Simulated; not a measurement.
# Sc2TiO5 (Cmc2_1) as a reference phase

Wanted: Sc2TiO5 (Cmc2_1) at rest, in the settings of the defect cells.

Method: plane-wave PAW DFT, r2SCAN; relaxation of a reference phase for chemical potentials; PAW set soft_1.

**1. The starting structure**

The structure is orthorhombic, space group Cmc2_1 (No. 36). The conventional cell has a = 3.854 Å, b = 10.163 Å, c = 10.261 Å, α = 90.00°, β = 90.00°, γ = 90.00°. Sc has 6 O at 2.00 to 2.26 Å nearest. Nearest to Sc lie 6 O at 2.04 to 2.22 Å. Nearest to Ti lie 6 O at 1.84 to 2.13 Å. Nearest to O lie 1 Ti at 1.90 Å and 2 Sc at 2.00 to 2.04 Å. Nearest to O lie 2 Ti at 2.00 Å and 2 Sc at 2.22 to 2.26 Å. Nearest to O lie 3 Sc at 2.08 to 2.21 Å and 1 Ti at 2.10 Å. Farther neighbours and most contacts between anions are not listed.

**2. Reference phase**

Lattice and positions are set free, within the symmetry that the program keeps.

Input file r2scan/input.yaml:

```yaml
crystal:
  lattice:
    - [1.927208, -5.0812936, 0.0]
    - [1.927208, 5.0812936, 0.0]
    - [0.0, 0.0, 10.2611028]
  atoms:
    - { symbol: Sc, position: [0.63718696, 0.36281304, 0.56326097] }
    - { symbol: Sc, position: [0.6940696, 0.3059304, 0.25062805] }
    - { symbol: Sc, position: [0.3059304, 0.6940696, 0.75062805] }
    - { symbol: Sc, position: [0.36281304, 0.63718696, 0.06326097] }
    - { symbol: Ti, position: [0.63373609, 0.36626391, 0.94068948] }
    - { symbol: Ti, position: [0.36626391, 0.63373609, 0.44068948] }
    - { symbol: O, position: [0.55397757, 0.44602243, 0.10850133] }
    - { symbol: O, position: [0.81490039, 0.18509961, 0.43032643] }
    - { symbol: O, position: [0.72854739, 0.27145261, 0.75865019] }
    - { symbol: O, position: [0.80044785, 0.19955215, 0.06709211] }
    - { symbol: O, position: [0.5370932, 0.4629068, 0.38084943] }
    - { symbol: O, position: [0.27145261, 0.72854739, 0.25865019] }
    - { symbol: O, position: [0.18509961, 0.81490039, 0.93032643] }
    - { symbol: O, position: [0.44602243, 0.55397757, 0.60850133] }
    - { symbol: O, position: [0.4629068, 0.5370932, 0.88084943] }
    - { symbol: O, position: [0.19955215, 0.80044785, 0.56709211] }
basis:
  ecutwfc: 500
  xc_grid: 2
hamiltonian:
  xc: r2scan
  pseudopotentials: { kind: paw, paw: { folder: soft_1 } }
kpoints:
  mp_grid: { grid: [7, 7, 3] }
scf:
  occupations: { method: fermi_dirac, width: 0.01 }
  max_iter: 150
output:
  forces: true
  stress: true
relax:
  f_tol: 0.01
  max_steps: 60
  cell: {}
checkpoint:
  write: "../r2scan.run"
  compress: false
  write_wavefunctions: false
  write_every: 100000
```

Run with:

```console
$ dft run input.yaml --threads 4 --pin off --max-ram 6594MiB --backend cpu --events-out ev --progress --plain --runs-dir out
```

Numbers of over 12 decimals in the logs are rounded to 6 here.

Output:

```text
[... repeated set-up lines and file paths are left out, and long positions are rounded to six places ...]
Engine: dft, aarch64-unknown-linux-gnu
Pseudopotentials: kind: paw
Pseudopotential: Sc, paw, valence charge 11, recommended cutoff 500 eV (meta_gga), soft_1/Sc.paw
Pseudopotential: Ti, paw, valence charge 12, recommended cutoff 500 eV (meta_gga), soft_1/Ti.paw
Pseudopotential: O, paw, valence charge 6, recommended cutoff 500 eV (meta_gga), soft_1/O.paw
Functional definition: r2SCAN
  parameter k0 = 0.174
  parameter k1 = 0.065
  parameter a1 = 4.9479
  exchange = r2scan_x(k0 = k0, k1 = k1, a1 = a1)
  correlation = r2scan_c
Crystal: 16 atoms, lattice volume = 200.968 Å³
Basis set: ecut = 500 eV, 5069 PW (Γ), exchange–correlation on 80×80×150 points (8 copies of the dense FFT grid, shifted against one another)
Bands: 80, of which v1, the nominal top of the filled ones, is band 64 counted from 1 (63 counted from 0)
Symmetry: 4 space group operations
Space group: Cmc21 (ITA 36), of the structure as read, at distance tolerance 5.9e-5 Å
k-points: 32 of 147 (time reversal used)
Non-local potential: Sc, projectors of the file, l = 0: 3, l = 1: 2, l = 2: 3, l = 3: 1
Non-local potential: Ti, projectors of the file, l = 0: 3, l = 1: 2, l = 2: 3, l = 3: 1
Non-local potential: O, projectors of the file, l = 0: 2, l = 1: 2, l = 2: 1
PAW form: soft (Blöchl's): semilocal exchange-correlation on the pseudo side does not see the compensation charge
PAW frozen core: Sc, regenerated for the run's functional (the file was generated under x = pbe(κ = 0.804, μ = 0.219515), c = pbe(β = 0.066725))
PAW frozen core: Ti, regenerated for the run's functional (the file was generated under x = pbe(κ = 0.804, μ = 0.219515), c = pbe(β = 0.066725))
PAW frozen core: O, regenerated for the run's functional (the file was generated under x = pbe(κ = 0.804, μ = 0.219515), c = pbe(β = 0.066725))
PAW one-centre angular grid: Sc, 590 points (default); XC on 224 Gauss nodes
PAW one-centre angular grid: Ti, 590 points (default); XC on 160 Gauss nodes
PAW one-centre angular grid: O, 302 points (default); XC on 160 Gauss nodes
Initial density: superposition of atomic densities (chi_scale 0.1, normalization cell, long waves kept (reshape's long-wave potential 0.02 eV rms))
Initial wavefunctions: pseudopotential atomic-orbital guess
Functional: x = r2scan, c = r2scan; τ floored in thin density (d = 2e-4 eV/Å³)
SCF iter   1: F=—  HF=-19289.849669 eV  |F-HF|=—  |Δ(HF+E_count)|=         —  Δρ=6.29e-2  dr2=1.04e1  dr2_τ=1.40e0  ethr=3.10e-3  ⟨swp⟩=5.0  Hψ=8557  notcnv=0  defer=40
preconditioner: auto → Resta (q_TF=auto, 2.531 Å⁻¹)  ε∞=5.3  [insulator: Δε(μ)=4.444 eV  Ē_g=11.340 eV  σ=0.010 eV  W_gap=1.00  n_scr=48 (ndim 8)  ℏωp=23.4 eV  f_vac=0.015  D(μ)=0.00/eV (n_scr^D=0)  ε∞_Penn≈5.3]
SCF iter   2: F=—  HF=-19289.269115 eV  |F-HF|=—  |Δ(HF+E_count)|=   5.81e-1  Δρ=3.56e-2  dr2=2.64e0  dr2_τ=2.57e-1  ethr=3.10e-3  ⟨swp⟩=2.9  Hψ=4510  notcnv=0  defer=336
SCF iter   3: F=—  HF=-19289.573478 eV  |F-HF|=—  |Δ(HF+E_count)|=   3.04e-1  Δρ=1.95e-2  dr2=1.14e0  dr2_τ=4.41e-2  ethr=2.06e-3  ⟨swp⟩=2.0  Hψ=3325  notcnv=0  defer=144
automatic band count: iteration 3 solves 74 bands in place of 80: the levels show a gap, and the empty bands left out lie too high to hold charge; the band table lists the bands solved (type scf.n_extra_bands for more)
SCF iter   4: F=—  HF=-19289.566849 eV  |F-HF|=—  |Δ(HF+E_count)|=   6.63e-3  Δρ=8.54e-3  dr2=1.71e-1  dr2_τ=1.54e-2  ethr=8.92e-4  ⟨swp⟩=2.6  Hψ=3981  notcnv=0  defer=128
SCF iter   5: F=—  HF=-19289.557216 eV  |F-HF|=—  |Δ(HF+E_count)|=   9.63e-3  Δρ=3.37e-3  dr2=2.63e-2  dr2_τ=1.96e-3  ethr=1.34e-4  ⟨swp⟩=2.0  Hψ=3650  notcnv=0  defer=128
SCF iter   6: F=—  HF=-19289.561847 eV  |F-HF|=—  |Δ(HF+E_count)|=   4.63e-3  Δρ=1.30e-3  dr2=3.57e-3  dr2_τ=3.27e-4  ethr=2.06e-5  ⟨swp⟩=2.0  Hψ=3609  notcnv=0  defer=128
SCF iter   7: F=—  HF=-19289.562889 eV  |F-HF|=—  |Δ(HF+E_count)|=   1.04e-3  Δρ=4.90e-4  dr2=4.66e-4  dr2_τ=4.54e-5  ethr=2.79e-6  ⟨swp⟩=2.0  Hψ=3509  notcnv=0  defer=128
SCF iter   8: F=—  HF=-19289.563009 eV  |F-HF|=—  |Δ(HF+E_count)|=   1.20e-4  Δρ=2.34e-4  dr2=9.87e-5  dr2_τ=1.04e-5  ethr=3.64e-7  ⟨swp⟩=2.0  Hψ=3658  notcnv=0  defer=128
SCF iter   9: F=—  HF=-19289.562928 eV  |F-HF|=—  |Δ(HF+E_count)|=   8.11e-5  Δρ=7.12e-5  dr2=1.16e-5  dr2_τ=9.64e-7  ethr=7.71e-8  ⟨swp⟩=2.0  Hψ=3413  notcnv=0  defer=128
SCF iter  10: F=—  HF=-19289.562933 eV  |F-HF|=—  |Δ(HF+E_count)|=   5.37e-6  Δρ=2.66e-5  dr2=1.49e-6  dr2_τ=1.31e-7  ethr=9.05e-9  ⟨swp⟩=2.0  Hψ=3347  notcnv=0  defer=128
SCF iter  11: F=—  HF=-19289.562934 eV  |F-HF|=—  |Δ(HF+E_count)|=   8.88e-7  Δρ=9.73e-6  dr2=1.83e-7  dr2_τ=1.44e-8  ethr=1.16e-9  ⟨swp⟩=2.0  Hψ=3204  notcnv=0  defer=128
SCF iter  12: F=-19289.562934 eV  HF=-19289.562934 eV  |F-HF|=4.76e-8  |Δ(HF+E_count)|=   5.19e-8  Δρ=6.51e-6  dr2=7.20e-8  dr2_τ=7.53e-9  ethr=7.81e-11  ⟨swp⟩=4.8  Hψ=7786  notcnv=0
SCF 1 converged in 12 iterations: F = -19289.562934 eV  dr2 = 7.20e-8
  greatest PAW one-centre occupation: 1.000 electrons in one spin orbital (limit 2), on the Ti atom at site 5 (counted from 0), in its partial waves of l = 0
relax step   1: F+E_penalty+E_count = -19289.56293424 eV  Δ(F+E_penalty+E_count) = +0.000e0 eV  max|allowed force component| = 1.634e-1 eV/Å  Δτ_max = 0.0000 Å  P = -1.152 GPa  Ω = 200.968 Å³  (12 SCF iters, dr2 threshold 1.00e-7 eV, accepted)
[... the SCF cycles and remarks between the steps are left out from here to the last step ...]
relax step   2: F+E_penalty+E_count = -19289.56846600 eV  Δ(F+E_penalty+E_count) = -5.532e-3 eV  max|allowed force component| = 8.604e-2 eV/Å  Δτ_max = 0.0021 Å  P = -0.240 GPa  Ω = 200.017 Å³  energy of the carried Pulay correction = +6.394e-4 eV  (6 SCF iters, dr2 threshold 1.60e-6 eV, accepted)
relax step   3: F+E_penalty+E_count = -19289.56923371 eV  Δ(F+E_penalty+E_count) = -7.677e-4 eV  max|allowed force component| = 4.020e-2 eV/Å  Δτ_max = 0.0015 Å  P = +0.032 GPa  Ω = 199.762 Å³  energy of the carried Pulay correction = +8.116e-4 eV  (5 SCF iters, dr2 threshold 4.63e-7 eV, accepted)
relax step   4: F+E_penalty+E_count = -19289.56929823 eV  Δ(F+E_penalty+E_count) = -6.452e-5 eV  max|allowed force component| = 4.787e-2 eV/Å  Δτ_max = 0.0038 Å  P = +0.018 GPa  Ω = 199.797 Å³  energy of the carried Pulay correction = +7.882e-4 eV  (6 SCF iters, dr2 threshold 1.01e-7 eV, accepted)
relax step   5: F+E_penalty+E_count = -19289.56950121 eV  Δ(F+E_penalty+E_count) = -2.030e-4 eV  max|allowed force component| = 7.728e-3 eV/Å  Δτ_max = 0.0016 Å  P = +0.018 GPa  Ω = 199.814 Å³  energy of the carried Pulay correction = +7.765e-4 eV  (5 SCF iters, dr2 threshold 1.43e-7 eV, accepted)
Initial wavefunctions: pseudopotential atomic-orbital guess (no wavefunctions were taken with the density)
iter 1 solved again at ethr=1.68e-8 eV; its pass at ethr=3.10e-3 eV (dr2=2.15e-5 eV) is discarded
SCF iter   1: F=—  HF=-19289.568809 eV  |F-HF|=—  |Δ(HF+E_count)|=         —  Δρ=2.09e-5  dr2=1.51e-7  dr2_τ=3.59e-7  ethr=1.68e-8  ⟨swp⟩=4.9  Hψ=18454  notcnv=0
SCF iter   2: F=—  HF=-19289.568710 eV  |F-HF|=—  |Δ(HF+E_count)|=   9.91e-5  Δρ=1.13e-5  dr2=5.12e-8  dr2_τ=2.87e-8  ethr=1.18e-10  ⟨swp⟩=2.0  Hψ=4059  notcnv=0
SCF iter   3: F=—  HF=-19289.568710 eV  |F-HF|=—  |Δ(HF+E_count)|=   6.63e-8  Δρ=4.26e-6  dr2=2.67e-8  dr2_τ=4.20e-9  ethr=4.00e-11  ⟨swp⟩=2.0  Hψ=3705  notcnv=0
SCF iter   4: F=—  HF=-19289.568710 eV  |F-HF|=—  |Δ(HF+E_count)|=   4.63e-9  Δρ=7.51e-7  dr2=1.33e-9  dr2_τ=9.14e-11  ethr=2.09e-11  ⟨swp⟩=2.0  Hψ=3614  notcnv=0
SCF iter   5: F=—  HF=-19289.568710 eV  |F-HF|=—  |Δ(HF+E_count)|=  9.71e-10  Δρ=7.33e-7  dr2=8.86e-10  dr2_τ=9.71e-11  ethr=1.04e-12  ⟨swp⟩=2.0  Hψ=3838  notcnv=0
SCF iter   6: F=-19289.568710 eV  HF=-19289.568710 eV  |F-HF|=0.00e0  |Δ(HF+E_count)|=  8.00e-11  Δρ=1.39e-7  dr2=3.02e-11  dr2_τ=7.37e-12  ethr=1.00e-12  ⟨swp⟩=3.0  Hψ=9484  notcnv=0
SCF 6 converged in 6 iterations: F = -19289.568710 eV  dr2 = 3.02e-11
relax step   6: F+E_penalty+E_count = -19289.56870989 eV  Δ(F+E_penalty+E_count) = +7.913e-4 eV  max|allowed force component| = 7.689e-3 eV/Å  Δτ_max = 0.0000 Å  P = +0.020 GPa  Ω = 199.814 Å³  stress off target by 3.54e-2 GPa  SCF on the basis re-selected at this cell (its energy is not comparable with the rows above)  (6 SCF iters)
basis re-selected at this cell: Δ(F+E_penalty+E_count) = +7.913e-4 eV, ΔP = +0.002 GPa vs the last step (what re-selecting the basis moved, of the pressure what is left beyond the Pulay correction that the steps carried, after the strain that the cell walked [...]
SCF converged after 6 iterations
Free energy (F): -19289.568710 eV
Harris-Foulkes:  -19289.568710 eV  (|F-HF|=0.00e0)
Internal energy: -19289.568710 eV  (E = F + TS)
E sigma→0 (E₀):  -19289.568710 eV
Fermi energy:    8.280935 eV
--- Per-component energies (eV) ---
  E_band       = -1290.143334
  E_kinetic    = 3095.800885
  E_local      = -9813.096300  (includes V_loc(G=0)·N_el)
  E_nonlocal   = 1181.056825
  E_hartree    = 3728.879850
  E_xc         = -1275.496532
  E_vxc        = -1823.832653  (∫ρ·V_xc dr)
  E_paw        = -7733.429711  (= ΣΔE_a)
  E_vpaw       = -1506.044408  (= ΣTr[D̂ρ^β])
  E_aug_tail   = 0.002774  (compensation charges beyond the density's cutoff)
  E_vtau       = 118.209907  (kinetic-family band-sum trace: ∫τ·v_τ [+ j·A + Jᵃ·Aᵃ] dr)
  E_ewald      = -8471.506211
  E_core_change = -1.780289  (= ΣΔE_core)
  E_smearing   = -0.000000  (= −TS)
  E_closure    = 0.000000  (closes the sum)
  Σ components = -19289.568710   (vs F -19289.568710, Δ=0.00e0)
--- Forces (eV/Å), atoms counted from 1 ---
  atom   1  Sc     0.00000000    -0.00628148    -0.00507951
  atom   2  Sc     0.00000000    -0.00453015     0.00437177
  atom   3  Sc     0.00000000     0.00453015     0.00437177
  atom   4  Sc     0.00000000     0.00628148    -0.00507951
  atom   5  Ti     0.00000000     0.00186520    -0.00353547
  atom   6  Ti     0.00000000    -0.00186520    -0.00353547
  atom   7  O      0.00000000    -0.00299570    -0.00082438
  atom   8  O      0.00000000    -0.00052137     0.00079736
  atom   9  O      0.00000000    -0.00505853     0.00465275
  atom  10  O      0.00000000    -0.00768873    -0.00023730
  atom  11  O      0.00000000    -0.00017197    -0.00006119
  atom  12  O      0.00000000     0.00505853     0.00465275
  atom  13  O      0.00000000     0.00052137     0.00079736
  atom  14  O      0.00000000     0.00299570    -0.00082438
  atom  15  O      0.00000000     0.00017197    -0.00006119
  atom  16  O      0.00000000     0.00768873    -0.00023730
  max |Σ_I F_I| component: 1.68e-4 eV/Å
--- Stress (GPa, compression-positive) ---
       -0.009341       0.000000       0.000000
        0.000000       0.034654       0.000000
        0.000000       0.000000       0.035413
  P = ⅓ Tr σ = 0.0202 GPa (0.202 kbar)
--- Relaxed structure (5 steps of the walk, 5 accepted, 1 SCFs on fresh bases) ---
  F+E_penalty+E_count = -19289.56870989 eV   max|allowed force component| = 7.689e-3 eV/Å   (the final SCF, on the basis selected at the relaxed cell)
  cell:  # Å, volume = 199.8144 Å³
    - [1.922237, -5.072526, 4.30640681379904e-19]
    - [1.922237, 5.072526, 4.3064068137990295e-19]
    - [2.292875653017857e-18, 0, 10.246268]
  atoms:
    - { symbol: Sc, position: [0.637196, 0.362804, 0.563405] }
    - { symbol: Sc, position: [0.694139, 0.305861, 0.250432] }
    - { symbol: Sc, position: [0.305861, 0.694139, 0.750432] }
    - { symbol: Sc, position: [0.362804, 0.637196, 0.063405] }
    - { symbol: Ti, position: [0.633143, 0.366857, 0.940756] }
    - { symbol: Ti, position: [0.366857, 0.633143, 0.440756] }
    - { symbol: O, position: [0.553886, 0.446114, 0.108331] }
    - { symbol: O, position: [0.814830, 0.185170, 0.430139] }
    - { symbol: O, position: [0.728846, 0.271154, 0.758394] }
    - { symbol: O, position: [0.800585, 0.199415, 0.067550] }
    - { symbol: O, position: [0.537020, 0.462980, 0.380992] }
    - { symbol: O, position: [0.271154, 0.728846, 0.258394] }
    - { symbol: O, position: [0.185170, 0.814830, 0.930139] }
    - { symbol: O, position: [0.446114, 0.553886, 0.608331] }
    - { symbol: O, position: [0.462980, 0.537020, 0.880992] }
    - { symbol: O, position: [0.199415, 0.800585, 0.567550] }
```

It took 2 min on 4 threads of Arm Neoverse V2, shared host; peak memory 1.2 GiB; 7.7 min of CPU time.

Relaxation path:

```csv
step,energy less that of the first step (eV),largest force component (eV/Å),pressure (GPa),volume (Å³)
1,0.0000,0.1634,-1.15,200.97
2,-0.0055,0.0860,-0.24,200.02
3,-0.0063,0.0402,0.03,199.76
4,-0.0064,0.0479,0.02,199.80
5,-0.0066,0.0077,0.02,199.81
6*,-0.0058,0.0077,0.02,199.81
```

Relaxation steps marked * repeat the geometry before them on a plane-wave basis chosen anew for their cell, so energy and pressure can jump there.

Forces are held to the 4 operations that the run works with; a distortion that breaks them can't arise in this run.

```csv
"conventional cell, symmetrised",before,after,change
a (Å),3.854,3.844,-0.3 %
b (Å),10.163,10.145,-0.2 %
c (Å),10.261,10.246,-0.1 %
volume (Å³/atom),12.56,12.49,-0.6 %
```

The relaxed structure:

```xyz
16
Lattice="1.9222 -5.0725 0.0000 1.9222 5.0725 0.0000 0.0000 0.0000 10.2463" Properties=species:S:1:pos:R:3 pbc="T T T"
Sc    1.9222   -1.3919    5.7728
Sc    1.9222   -1.9695    2.5660
Sc    1.9222    1.9695    7.6891
Sc    1.9222    1.3919    0.6497
Ti    1.9222   -1.3507    9.6392
Ti    1.9222    1.3507    4.5161
O     1.9222   -0.5467    1.1100
O     1.9222   -3.1940    4.4073
O     1.9222   -2.3217    7.7707
O     1.9222   -3.0494    0.6921
O     1.9222   -0.3756    3.9037
O     1.9222    2.3217    2.6476
O     1.9222    3.1940    9.5305
O     1.9222    0.5467    6.2331
O     1.9222    0.3756    9.0269
O     1.9222    3.0494    5.8153
```

This step gave:

* energy per atom on the program's zero: -1205.5980 eV

The relaxation ends with a largest force component of 0.0077 eV/Å and a pressure of 0.02 GPa.

**3. Results**

- formation energy from Sc (hcp), Ti (hcp) and O (O2 molecule): -3.668 eV/atom
- volume per atom, start and end: 12.56 and 12.49 Å³
- cell vectors at the end, lengths: 5.425, 5.425, 10.246 Å

The cell shrank by 0.6 % in volume. From the first step to the last the energy fell by 0.006 eV, across changes of basis, and the largest move was 0.006 Å (Ti6 and 1 other atom alike). The energy per atom is on the program's own zero and has a meaning only in differences between runs alike.

[Logs are printed without paths, hosts, clocks, repeated set-up lines and the standing remarks that a program may print on its own settings, such as how far it seeks lower states.]

[Elemental Th, Pa, Ac and Ra were run at their measured lattice, without relaxation.]

[Hosts, paths, dates, database ids (printed as entryN), source tags and the programs' standing remarks are cut or masked in the printed files.]
